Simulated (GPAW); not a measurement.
## Quasiparticle gap of CaZn2As2 (P-3m1) in GPAW

Aim: the G0W0 gap of CaZn2As2 (P-3m1) on LDA, step by step.

Method: LDA and many-body steps on it, plane waves, in GPAW 26.7.0.

**1. Set-up**

It takes space group P-3m1 (No. 164, trigonal). The conventional cell has a = 4.162 Å, b = 4.162 Å, c = 7.010 Å, α = 90.00°, β = 90.00°, γ = 120.00°. Nearest to Ca lie 6 As at 3.01 Å. Zn has 4 As at 2.53 to 2.61 Å nearest. Nearest to As lie 4 Zn at 2.53 to 2.61 Å and 3 Ca at 3.01 Å. Farther neighbours are not listed.

The cell and positions come from the Crystallography Open Database and are kept as given unless a step says otherwise.

**2. Ground state**

This step: GPAW 26.7.0; DFT, LDA, plane waves, PAW.

The ground-state density comes first.

Contents of run.py:

```python
import json
import numpy as np
from gpaw.mpi import world
from ase import Atoms
from gpaw import GPAW, PW, FermiDirac

atoms = Atoms(['Ca', 'Zn', 'Zn', 'As', 'As'],
    cell=[[4.1620000000, 0.0000000000, 0.0000000000],
      [-2.0810000000, 3.6043977306, 0.0000000000],
      [0.0000000000, 0.0000000000, 7.0100000000]],
    scaled_positions=[[0.0000000000, 0.0000000000, 0.0000000000],
      [0.3333333333, 0.6666666667, 0.6303000000],
      [0.6666666667, 0.3333333333, 0.3697000000],
      [0.3333333333, 0.6666666667, 0.2583000000],
      [0.6666666667, 0.3333333333, 0.7417000000]],
    pbc=(True, True, True))
calc = GPAW(mode=PW(600),
    xc='LDA',
    kpts={'size': (6, 6, 4), 'gamma': True},
    occupations=FermiDirac(0.001),
    nbands=-8,
    convergence={'density': 1e-6, 'bands': -3},
    maxiter=100,
    txt='gs.txt')
atoms.calc = calc
res = {'energy': atoms.get_potential_energy()}
kpts = calc.get_ibz_k_points()
res['kpts'] = kpts
res['eigenvalues'] = [calc.get_eigenvalues(kpt=k) for k in range(len(kpts))]
res['n_electrons'] = calc.get_number_of_electrons()
calc.write('gs.gpw')

if world.rank == 0:
    with open('result.json', 'w') as f:
        json.dump(res, f, default=lambda x: x.tolist())
```

The run is started by

```sh
$ mpirun -n 4 gpaw python run.py
```

Numbers of over 12 decimals in the logs are rounded to 6 here.

Log:

```text
__  _  _
 | _ |_)|_||  |
 |__||  | ||/\| - 26.7.0

Input parameters:
  mode=PW(ecut=600.0),
  convergence={'density': 1e-06, 'bands': -3},
  kpts=MonkhorstPack(size=(6, 6, 4), gamma=True),
  maxiter=100,
  nbands=-8,
  occupations=Occupations(name='fermi-dirac', width=0.001, fixmagmom=False),
  xc=XC(name='LDA')
  [... matrices ...]
Diagonalizing LCAO Hamiltonian
Converting LCAO to pw mode

             As
         Zn

         As  Zn

       Ca

Atoms  # Å, Bohr magnetons
|   | symbol |         x |        y |        z |    initial magnetic moments |
| 0 |     Ca |  0.000000 | 0.000000 | 0.000000 | ( 0.0000,  0.0000,  0.0000) |
| 1 |     Zn | -0.000000 | 2.402932 | 4.418403 | ( 0.0000,  0.0000,  0.0000) |
| 2 |     Zn |  2.081000 | 1.201466 | 2.591597 | ( 0.0000,  0.0000,  0.0000) |
| 3 |     As | -0.000000 | 2.402932 | 1.810683 | ( 0.0000,  0.0000,  0.0000) |
| 4 |     As |  2.081000 | 1.201466 | 5.199317 | ( 0.0000,  0.0000,  0.0000) |

Unit cell  # Å
| periodic |         x |        y |        z |  lengths |     angles |
|      yes |  4.162000 | 0.000000 | 0.000000 | 4.162000 |  90.000000 |
|      yes | -2.081000 | 3.604398 | 0.000000 | 4.162000 |  90.000000 |
|      yes |  0.000000 | 0.000000 | 7.010000 | 7.010000 | 120.000000 |

Number of symmetries: 12
Symmetry operations  # r_c * U_cc + t_c -> r_c
|    | kind |            matrix            |
|  0 |  σ   |  1, 1, 0,  0,-1, 0,  0, 0, 1 |
|  1 |  S6  |  1, 1, 0, -1, 0, 0,  0, 0,-1 |
|  2 |  E   |  1, 0, 0,  0, 1, 0,  0, 0, 1 |
|  3 |  C2  |  1, 0, 0, -1,-1, 0,  0, 0,-1 |
|  4 |  C2  |  0, 1, 0,  1, 0, 0,  0, 0,-1 |
|  5 |  C3  |  0, 1, 0, -1,-1, 0,  0, 0, 1 |
|  6 |  S6  |  0,-1, 0,  1, 1, 0,  0, 0,-1 |
|  7 |  σ   |  0,-1, 0, -1, 0, 0,  0, 0, 1 |
|  8 |  σ   | -1, 0, 0,  1, 1, 0,  0, 0, 1 |
|  9 |  i   | -1, 0, 0,  0,-1, 0,  0, 0,-1 |
| 10 |  C3  | -1,-1, 0,  1, 0, 0,  0, 0, 1 |
| 11 |  C2  | -1,-1, 0,  0, 1, 0,  0, 0,-1 |

BZ-sampling:
  Number of BZ points: 144
  Number of IBZ points: 24

  Monkhorst-Pack size: [6, 6, 4]
  Monkhorst-Pack shift: [0.083333, 0.083333, 0.125]

K-points  # in reciprocal-cell coordinates
|     |                                coordinates |     weight |
|   0 | (  0.00000000,   0.00000000,   0.00000000) | 0.00694444 |
|   1 | (  0.00000000,   0.00000000,   0.25000000) | 0.01388889 |
|   2 | (  0.00000000,   0.00000000,   0.50000000) | 0.00694444 |
|   3 | (  0.16666667,   0.00000000,  -0.25000000) | 0.04166667 |
|   4 | (  0.16666667,   0.00000000,   0.00000000) | 0.04166667 |
|   5 | (  0.16666667,   0.00000000,   0.25000000) | 0.04166667 |
|   6 | (  0.16666667,   0.00000000,   0.50000000) | 0.04166667 |
|   7 | (  0.33333333,  -0.16666667,   0.00000000) | 0.04166667 |
|   8 | (  0.33333333,  -0.16666667,   0.25000000) | 0.08333333 |
|   9 | (  0.33333333,  -0.16666667,   0.50000000) | 0.04166667 |
| ... |                                            |            |
|  23 | (  0.50000000,   0.50000000,   0.50000000) | 0.02083333 |

Plane wave coefficients: 3524
Cutoff: 600.0 eV

Spin-components: 1 (collinear spins)
Bands:           30
Projectors:      27
Spin-degeneracy: 2
Datatype:        complex128

  Storage: CPU
  Wave functions: 40_354_560 bytes (10_088_640 per core)
  Projectors: 40_354_560 bytes (10_088_640 per core)
  [... matrices ...]
Parallelization:
  kpt:    4
  domain: 1
  band:   1

Density:
  Valence electrons: 44.0
  Components: 1
  Grid points: [24 24 40]
  Charge: 0.0  # |e|

Potential:
  Grid points: [24 24 40]

species:
  Ca:
    name:    Calcium
    Z:       20.0
    valence: 10
    core:    10
    charge:  0.0  # [|e|]
    compensation charges:
      type: gauss
      rc: 0.37  # [Å]
      lmax: 2
    cutoffs:
      filter: 2.10  # [Å]
      core: 1.17  # [Å]
    projectors
    | kind |    occ | energy [eV] | rcut [Å] |
    |   3s |  2.000 |     -46.826 |    1.175 |
    |   4s |  2.000 |      -3.864 |    1.175 |
    |   3p |  6.000 |     -27.986 |    1.154 |
    |    p |        |      -0.774 |    1.154 |
    |    d |        |       0.000 |    0.937 |

    Using partial waves for Ca as LCAO basis

  Zn:
    name:    Zinc
    Z:       30.0
    valence: 12
    core:    18
    charge:  0.0  # [|e|]
    compensation charges:
      type: gauss
      rc: 0.37  # [Å]
      lmax: 2
    cutoffs:
      filter: 2.14  # [Å]
      core: 2.28  # [Å]
    projectors
    | kind |    occ | energy [eV] | rcut [Å] |
    |   4s |  2.000 |      -6.218 |    1.286 |
    |   4p |  0.000 |      -1.230 |    1.270 |
    |   3d | 10.000 |     -10.426 |    1.180 |
    |    s |        |      20.994 |    1.286 |
    |    p |        |      25.981 |    1.270 |
    |    d |        |      16.786 |    1.180 |

    Using partial waves for Zn as LCAO basis

  As:
    name:    Arsenic
    Z:       33.0
    valence: 5
    core:    28
    charge:  0.0  # [|e|]
    compensation charges:
      type: gauss
      rc: 0.33  # [Å]
      lmax: 2
    cutoffs:
      filter: 1.87  # [Å]
      core: 2.96  # [Å]
    projectors
    | kind |    occ | energy [eV] | rcut [Å] |
    |   4s |  2.000 |     -14.691 |    1.058 |
    |   4p |  3.000 |      -5.342 |    1.058 |
    |    s |        |      12.520 |    1.058 |
    |    p |        |      21.869 |    1.058 |
    |    d |        |       0.000 |    1.058 |

    Using partial waves for As as LCAO basis

Reference energy: -238882.031910  # eV

eigensolver:
  PPCG
  Converge bands: -3
  niter=2

density mixing:
  MSR1-Mixer
  Pratt-step length: 0.05
  Maximum mixing coefficient: 0.75
  Old densities: 10
  SVD Regularization: 0.005
  Good broyden scale: 1.0
  Trust region scale: 1.0
  Backstep threshold: 4.0
  History deletion threshold: 6.0
  Fourier metric: weight=20.0, sigma=0.015

occupation numbers:
  Fermi-Dirac:
    width: 0.0010  # eV

poisson solver:
  ecut: 4800.0  # eV

xc functional:
  name: None

Initialization done in: 1.099 s

convergence criteria:
- Maximum integral of absolute [dens]ity change: 1e-06 electrons / valence electron
- Maximum [total energy] change in last 3 cyles: 0.0005 eV / valence electron
- Maximum integral of absolute [eigenst]ate change: 4e-08 eV^2 / valence electron
maximum number of iterations: 100

SCF iterations
|iter     |     time |      energy | eigst |  dens |
|iter:   1|  |  -21.041801 | +1.32 |       |
|iter:   2|  |  -20.941183 | -0.23 | -1.21 |
|iter:   3|  |  -20.402639 | -0.78 | -1.26 |
|iter:   4|  |  -20.315030 | -1.14 | -1.57 |
|iter:   5|  |  -20.301828 | -1.96 | -1.80 |
|iter:   6|  |  -20.300410c| -2.73 | -2.24 |
|iter:   7|  |  -20.300350c| -3.98 | -2.89 |
|iter:   8|  |  -20.300344c| -4.58 | -3.47 |
|iter:   9|  |  -20.300345c| -4.90 | -4.23 |
|iter:  10|  |  -20.300345c| -4.93 | -4.56 |
|iter:  11|  |  -20.300345c| -5.06 | -5.49 |
|iter:  12|  |  -20.300345c| -5.11 | -5.96 |
|iter:  13|  |  -20.300345c| -3.77 | -6.83c|
|iter:  14|  |  -20.300345c| -3.31 | -7.07c|
|iter:  15|  |  -20.300345c| -4.62 | -7.33c|
|iter:  16|  |  -20.300345c| -5.38 | -7.57c|
|iter:  17|  |  -20.300345c| -5.44 | -7.49c|
|iter:  18|  |  -20.300345c| -5.72 | -8.00c|
|iter:  19|  |  -20.300345c| -5.87 | -7.76c|
|iter:  20|  |  -20.300345c| -5.96 | -8.56c|
|iter:  21|  |  -20.300345c| -6.11 | -8.07c|
|iter:  22|  |  -20.300345c| -6.16 | -8.22c|
|iter:  23|  |  -20.300345c| -6.29 | -8.52c|
|iter:  24|  |  -20.300345c| -6.33 | -8.17c|
|iter:  25|  |  -20.300345c| -6.31 | -9.00c|
|iter:  26|  |  -20.300345c| -6.12 | -8.63c|
|iter:  27|  |  -20.300345c| -6.56 | -9.13c|
|iter:  28|  |  -20.300345c| -6.79 | -9.18c|
|iter:  29|  |  -20.300345c| -7.97c| -9.33c|

Converged in 29 steps
SCF loop duration: 19.180 s (0.661 s/step)
Energy contributions relative to reference atoms: (reference = -238882.031910)
  [... matrices ...]
Energy contributions:
  Kinetic:          22.515776
  Coulomb:         -15.838297
  Zero:             -0.663889
  External:          0.000000
  Xc:              -26.313935
  Entropy:          -0.000000
  Spinorbit:         0.000000
  ----------------------------
  Free energy:     -20.300345
  Extrapolated:    -20.300345

dipole moment: (-6.892406, -11.937997, -23.217570)  # |e|*Ang

Fermi level: 5.715
Eigenvalues  # (at kpt = [0.000, 0.000, 0.000])
| band index |      eig [eV] | occ [0-2] |
|          0 |       -35.176 |     2.000 |
|        ... |               |           |
|         14 |        -1.593 |     2.000 |
|         15 |        -1.593 |     2.000 |
|         16 |         0.076 |     2.000 |
|         17 |         4.192 |     2.000 |
|         18 |         4.192 |     2.000 |
|         19 |         5.482 |     2.000 |
|         20 |         5.577 |     2.000 |
|         21 |         5.577 |     2.000 |
|         22 |         5.867 |     0.000 |
|         23 |         6.339 |     0.000 |
|         24 |         7.565 |     0.000 |
|         25 |         8.076 |     0.000 |
|         26 |         8.076 |     0.000 |
|         27 |         8.768 |     0.000 |
|         28 |         8.768 |     0.000 |
|         29 |         9.911 |     0.000 |

Gap: 0.290 eV
Transition (v -> c):
  (s=0, k=0, n=21, [0.00, 0.00, 0.00]) -> (s=0, k=0, n=22, [0.00, 0.00, 0.00])
No difference between direct/indirect transitions
# Writing to gs.gpw (mode='')
  [... matrices ...]
```

The job ended after 22 s (4 MPI ranks of Arm Neoverse V2, shared host; peak memory 0.82 GiB; 87 s of CPU time).

This step gave:

| Item | Value |
| --- | --- |
| total energy | -20.30 eV |
| gap | 0.2905 eV |
| k of the valence top | 0, 0, 0 |
| k of the conduction bottom | 0, 0, 0 |
| least direct gap | 0.2905 eV |

The gap is direct, at Γ.

**3. Empty states on the mesh, 3×3×2 mesh, 135 bands**

The sums over transitions need many empty states on a uniform mesh; this step solves for them.

Contents of run.py:

```python
import json
import numpy as np
from gpaw.mpi import world
from gpaw import GPAW

calc = GPAW('gs.gpw').fixed_density(kpts={'size': (3, 3, 2), 'gamma': True},
    nbands=157,
    convergence={'bands': 135},
    txt='nscf.txt')
calc.write('full.gpw', mode='all')
res = {}
kpts = calc.get_ibz_k_points()
res['kpts'] = kpts
res['eigenvalues'] = [calc.get_eigenvalues(kpt=k) for k in range(len(kpts))]
res['n_electrons'] = calc.get_number_of_electrons()

if world.rank == 0:
    with open('result.json', 'w') as f:
        json.dump(res, f, default=lambda x: x.tolist())
```

The run is started by

```sh
$ mpirun -n 4 gpaw python run.py
```

Log:

```text
Diagonalizing LCAO Hamiltonian
Converting LCAO to pw mode
convergence criteria:
- Maximum integral of absolute [eigenst]ate change: 4e-08 eV^2 / valence electron
maximum number of iterations: 100

SCF iterations
|iter     |     time |      energy | eigst |  dens |
|iter:   1|  |             | +4.37 |       |
|iter:   2|  |             | +3.13 |       |
|iter:   3|  |             | +2.13 |       |
[...]
|iter:  16|  |             | -6.89 |       |
|iter:  17|  |             | -7.14 |       |
|iter:  18|  |             | -7.56c|       |
SCF steps: 18
  __  _  _
 | _ |_)|_||  |
 |__||  | ||/\| - 26.7.0

Input parameters:
  mode=PW(ecut=600.0),
  convergence={'bands': 135},
  gpts=array([24, 24, 40]),
  kpts=MonkhorstPack(size=(3, 3, 2), gamma=True),
  maxiter=100,
  nbands=157,
  occupations=Occupations(name='fermi-dirac', width=0.001, fixmagmom=False),
  parallel={},
  xc=XC(name='LDA')
# Writing to full.gpw (mode='all')
  [... matrices ...]

timing:  # [seconds]
  Total: 0.057  # ━━━━━━━━━━━━━━━━━━━━━━━━━━━━━━━━━━━━━━━━━━━━━━━━━━━━━━━━━━━
```

Wall time 29 s (4 MPI ranks); peak memory 0.82 GiB.

Numbers from this step:

```
gap                                                           : 0.2905 eV
k of the valence top                                          : 0, 0, 0
k of the conduction bottom                                    : 0, 0, 0
least direct gap                                              : 0.2905 eV
k points computed                                             : 6
lowest point of the top converged band, above the valence top : 50.6799 eV
```

On this mesh the gap is 0.290 eV.

**4. Screening and self-energy, 3×3×2 mesh, 125 bands, screening to 65 eV**

G0W0 replaces the xc potential by the self-energy, built once from these orbitals. Only a window of levels is corrected, while the sums run over the empty bands that the input names.

This step: G0W0 on LDA, plane waves, PAW.

Contents of run.py:

```python
import json
import numpy as np
from gpaw.mpi import world
from gpaw.response.g0w0 import G0W0

gw = G0W0('full.gpw',
    filename='gw',
    kpts=[0],
    bands=(20, 24),
    ecut=65,
    nbands=125,
    integrate_gamma='WS',
    ppa=True)
gw.calculate()
res = {mode: {k: v for k, v in r.items() if k != 'sigma_eskwn'}
       for mode, r in gw.all_results.items()}

if world.rank == 0:
    with open('result.json', 'w') as f:
        json.dump(res, f, default=lambda x: x.tolist())
```

The run is started by

```sh
$ mpirun -n 4 gpaw python run.py
```

Log:

```text
Using integrator: PointIntegrator
FrequencyGridDescriptor(from 0.000+0.000j to 0.000+27.211j eV, 2 points)
Nonperiodic BCs:  [False False False]
Using integrator: PointIntegrator
FrequencyGridDescriptor(from 0.000+0.000j to 0.000+27.211j eV, 2 points)
Nonperiodic BCs:  [False False False]
  ___  _ _ _
 |   || | | |
 | | || | | |
 |__ ||_____|
 |___|

BZ k-points: Symmetries present (total): 12

  [... matrices ...]
18 k-points: 3 x 3 x 2 Monkhorst-Pack grid + [0.000000,0.000000,1/4]
6 k-points in the irreducible part of the Brillouin zone
       k-points in crystal coordinates                weights
   0:     0.00000000    0.00000000    0.00000000          1/18
   1:     0.00000000    0.00000000    0.50000000          1/18
   2:     0.33333333    0.00000000    0.00000000          6/18
   3:     0.33333333    0.00000000    0.50000000          6/18
   4:     0.33333333    0.33333333    0.00000000          2/18
   5:     0.33333333    0.33333333    0.50000000          2/18

Distributing spins, k-points and bands (1 x 1 x 4) over 4 processes
Number of blocks: 1

Quasi particle states:
k-points (IBZ indices): [0]
Band range: (20, 24)
  [... matrices ...]
Computational parameters:
Plane wave cut-off: 65 eV
Number of bands: 125
Coulomb cutoff: None
Broadening: 0.1 eV

fxc modes: GW
Kernel: RPA
Using Godby-Needs plasmon-pole approximation:
  Fitting energy: i*E0, E0 = 1.000 Hartree
Summing all q:

Calculating screened Coulomb potential
No Coulomb truncation
FrequencyGridDescriptor(from 0.000+0.000j to 0.000+27.211j eV, 2 points)
Removing empty qpoint cache files...

Calculating chi0 body with:
    Ground state adapter containing:
    Number of spins: 1
    Number of kpoints: 18
    Number of irreducible kpoints: 6
    Number of completely occupied states: 22
    Number of partially occupied states: 22
    Occupied states memory: 7.734375 M / cpu

    Linear response parametrization:
    q_c: [0.0, 0.0, 0.0]
    Number of frequency points: 2
    Planewave cutoff: 65.0
    Number of bands: 125
    Number of planewaves: 135
    Broadening (eta): 1e-06
    comm.size: 4
    kncomm.size: 4
    blockcomm.size: 1

    Memory estimate of potentially large arrays:
        chi0_wGG: 0.556183 M / cpu
Integrating chi0 body.

Symmetries of q_c:
    Direct symmetries (Uq -> q): 12
    Indirect symmetries (TUq -> q): 0
In total 12 allowed symmetries.

  [... matrices ...]
6 groups of equivalent kpoints. 66.666667% reduction.

Integral kind: response function
Integrating chi0 head and wings.

Symmetries of q_c:
    Direct symmetries (Uq -> q): 12
    Indirect symmetries (TUq -> q): 0
In total 12 allowed symmetries.

  [... matrices ...]
6 groups of equivalent kpoints. 66.666667% reduction.

Integral kind: response function wings

Calculating chi0 body with:
    Ground state adapter containing:
    Number of spins: 1
    Number of kpoints: 18
    Number of irreducible kpoints: 6
    Number of completely occupied states: 22
    Number of partially occupied states: 22
    Occupied states memory: 7.734375 M / cpu

[... the further q-points ...]

Results:
f:      Occupation numbers
eps:     KS-eigenvalues [eV]
vxc:     KS vxc [eV]
exx:     Exact exchange [eV]
sigma:   Self-energies [eV]
dsigma:  Self-energy derivatives
Z:       Renormalization factors
qp:      QP-energies [eV]

k-point 0 (0): (0.000, 0.000, 0.000)                GW
band       f     eps     vxc     exx   sigma  dsigma       Z      qp
                                                                   GW
  20   1.000   5.577 -16.740 -18.432   1.726  -0.270   0.787   5.603
  21   1.000   5.577 -16.740 -18.432   1.726  -0.270   0.787   5.603
  22   0.000   5.867 -15.011 -10.349  -3.510  -0.264   0.791   6.779
  23   0.000   6.339 -14.142  -9.283  -3.696  -0.257   0.796   7.264
```

The job ended after 18 s (4 MPI ranks; peak memory 1.6 GiB; 73 s of CPU time).

Numbers from this step:

* G0W0 gap on the points computed: 1.175 eV
* least direct G0W0 gap on the computed points: 1.175 eV
* Z at the valence top: 0.7871
* Z at the conduction bottom: 0.7910
* starting gap on the mesh: 0.2905 eV
* k of the valence top: 0, 0, 0
* k of the conduction bottom: 0, 0, 0

The gap on the mesh goes from 0.29 eV to 1.18 eV, a correction of +0.88 eV.

Limits: finite bands, cutoff and mesh; no spin-orbit coupling; coarse k mesh. v1 is the top filled band, c1 the lowest empty one. The levels before and after the correction (eV, zero at the valence-band top of each column):

|  | conduction bottom | valence top |
| --- | --- | --- |
| Kohn-Sham | 0.29 | 0.00 |
| G0W0 | 1.18 | 0.00 |

|  | level | energy (eV) |
| --- | --- | --- |
| Kohn-Sham | Γ v2-v1 | 0.000 |
| Kohn-Sham | Γ c1 | 0.290 |
| Kohn-Sham | Γ c2 | 0.762 |
| G0W0 | Γ v2-v1 | 0.000 |
| G0W0 | Γ c1 | 1.175 |
| G0W0 | Γ c2 | 1.661 |

**5. Where the time went**

Times are wall times on 4 MPI ranks of Arm Neoverse V2, shared host, good to a factor of about two.

| step | time | share | memory (GiB) |
| --- | --- | --- | --- |
| ground state | 22 s | 31 % | 0.82 |
| empty states on the mesh | 29 s | 42 % | 0.82 |
| screening and self-energy | 18 s | 26 % | 1.6 |

**6. Results**

| Property | Result |
| --- | --- |
| LDA gap | 0.29 eV, direct |
| G0W0 gap on the mesh | 1.18 eV |
| GW settings | 3×3×2 mesh, 125 bands, screening to 65 eV, Godby-Needs plasmon pole |
| known limits | not at the basis limit; no spin-orbit coupling; coarse k mesh |

G0W0 moves the gap on the mesh from 0.29 eV to 1.18 eV (+0.88 eV), with Z of 0.79 and 0.79 at the edges. Only 1 of the mesh's irreducible points was corrected, so a valley elsewhere could overtake. Bands and cutoff are finite, so the gap is not at the basis limit. The miss can reach some tenths of an eV and take either sign; the mesh is an error of its own. These stock PAW sets were not made for GW; the filled d or f shell of As lies in the frozen core, which bears on start and correction. In the G0W0 run levels were corrected at 1 k point alone, so a gap called «on the mesh» is the least over those, and an edge elsewhere would be missed. The 3×3×2 mesh is coarse for this cell, which bears on the long-range parts of exchange and screening. The many-body steps are scalar-relativistic: spin-orbit coupling is not in them.

[Paths, hosts, dates, memory and timing lines, banners, echoed tables and standing remarks are left out of the program output.]

[Logs are printed without paths, hosts, clocks, repeated set-up lines and the standing remarks that a program may print on its own settings, such as how far it seeks lower states.]

[Runs of the session that timed out or met a known fault of the program may be left out.]

[Hosts, paths, dates, database ids (printed as entryN), source tags and the programs' standing remarks are cut or masked in the printed files.]
